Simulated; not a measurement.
# Calculated records

TiAl2: spectral function in the small cell's zone. The structure is orthorhombic, space group Cmmm (No. 65). The conventional cell has a = 3.959 Å, b = 12.094 Å, c = 4.032 Å, α = 90.00°, β = 90.00°, γ = 90.00°. Nearest to Ti lie 10 Al at 2.68 to 2.92 Å. Nearest to Al lie 4 Ti at 2.70 Å and 8 Al at 2.83 to 2.91 Å. Al has 6 Al at 2.67 to 2.93 Å and 6 Ti at 2.84 to 2.92 Å nearest. Nearest to Al lie 4 Ti at 2.68 Å and 8 Al at 2.83 to 2.93 Å. Farther neighbours are not listed. The calculation used DFT, LDA, plane-wave PAW, default files, scalar-relativistic, with cutoff 420 eV, 10×10×8 k-mesh, Fermi-Dirac occupations, smearing width 0.05 eV, photon energies (21.2, 60, 1486.7, 9251.7) eV, gaussian fwhm 0.35 eV, lorentzian fwhm at zero 0.05 eV, lorentzian slope 0.08 eV per eV, sample temperature 300 K, light linear, emission gaussian fwhm 0.3 eV, DOS k mesh 12×12×12, DOS method tetrahedron, spectral half width 0.2 eV, supercell matrix ([-2, 2, -1], [1, -1, 2], [1, 1, -1]), paw, PAW set soft 2. The least gap of the main run, on its meshes and path is under 0.05 eV or none, the weight of the stored levels near the edges (6 eV each way at most) held by levels of under half a state is 82 %, in 15.1 levels a point and the strongest listed peak within 13 eV of the zero, at 1486.7 eV is 1.6 eV binding, led by Ti 3d. The strongest listed peak within 13 eV of the zero, at 21.2 eV is 0.4 eV binding, mostly Ti 3d and the Ti 3d centre of the filled part is -1.75 eV (3.2 states an atom). It took 1 run, 17 s in all on 4 threads of Arm Neoverse V2, shared host (the runs of this entry). In TiAl2, 2 % of the unfolded weight of the stored levels near the edges (6 eV each way at most) lies in levels of weight 0.8 or more, which follow one band of the small cell, and 82 % in levels under 0.5; close or degenerate levels can share a band's weight without a visible splitting, and the cell has no clear gap on its mesh. At 21.2 eV the valence spectrum has its highest listed peaks within 10.8 eV at 0.4 eV (Ti 3d), 1.1 eV (Ti 3d) and 1.6 eV (Ti 3d).

[Hosts, paths, dates, database ids (printed as entryN), source tags and the programs' standing remarks are cut or masked in the printed files.]

[Maps of the electrostatic potential energy from the program leave out the sawtooth potential of an applied field or a dipole correction, so their vacuum need not be flat; work functions include it.]
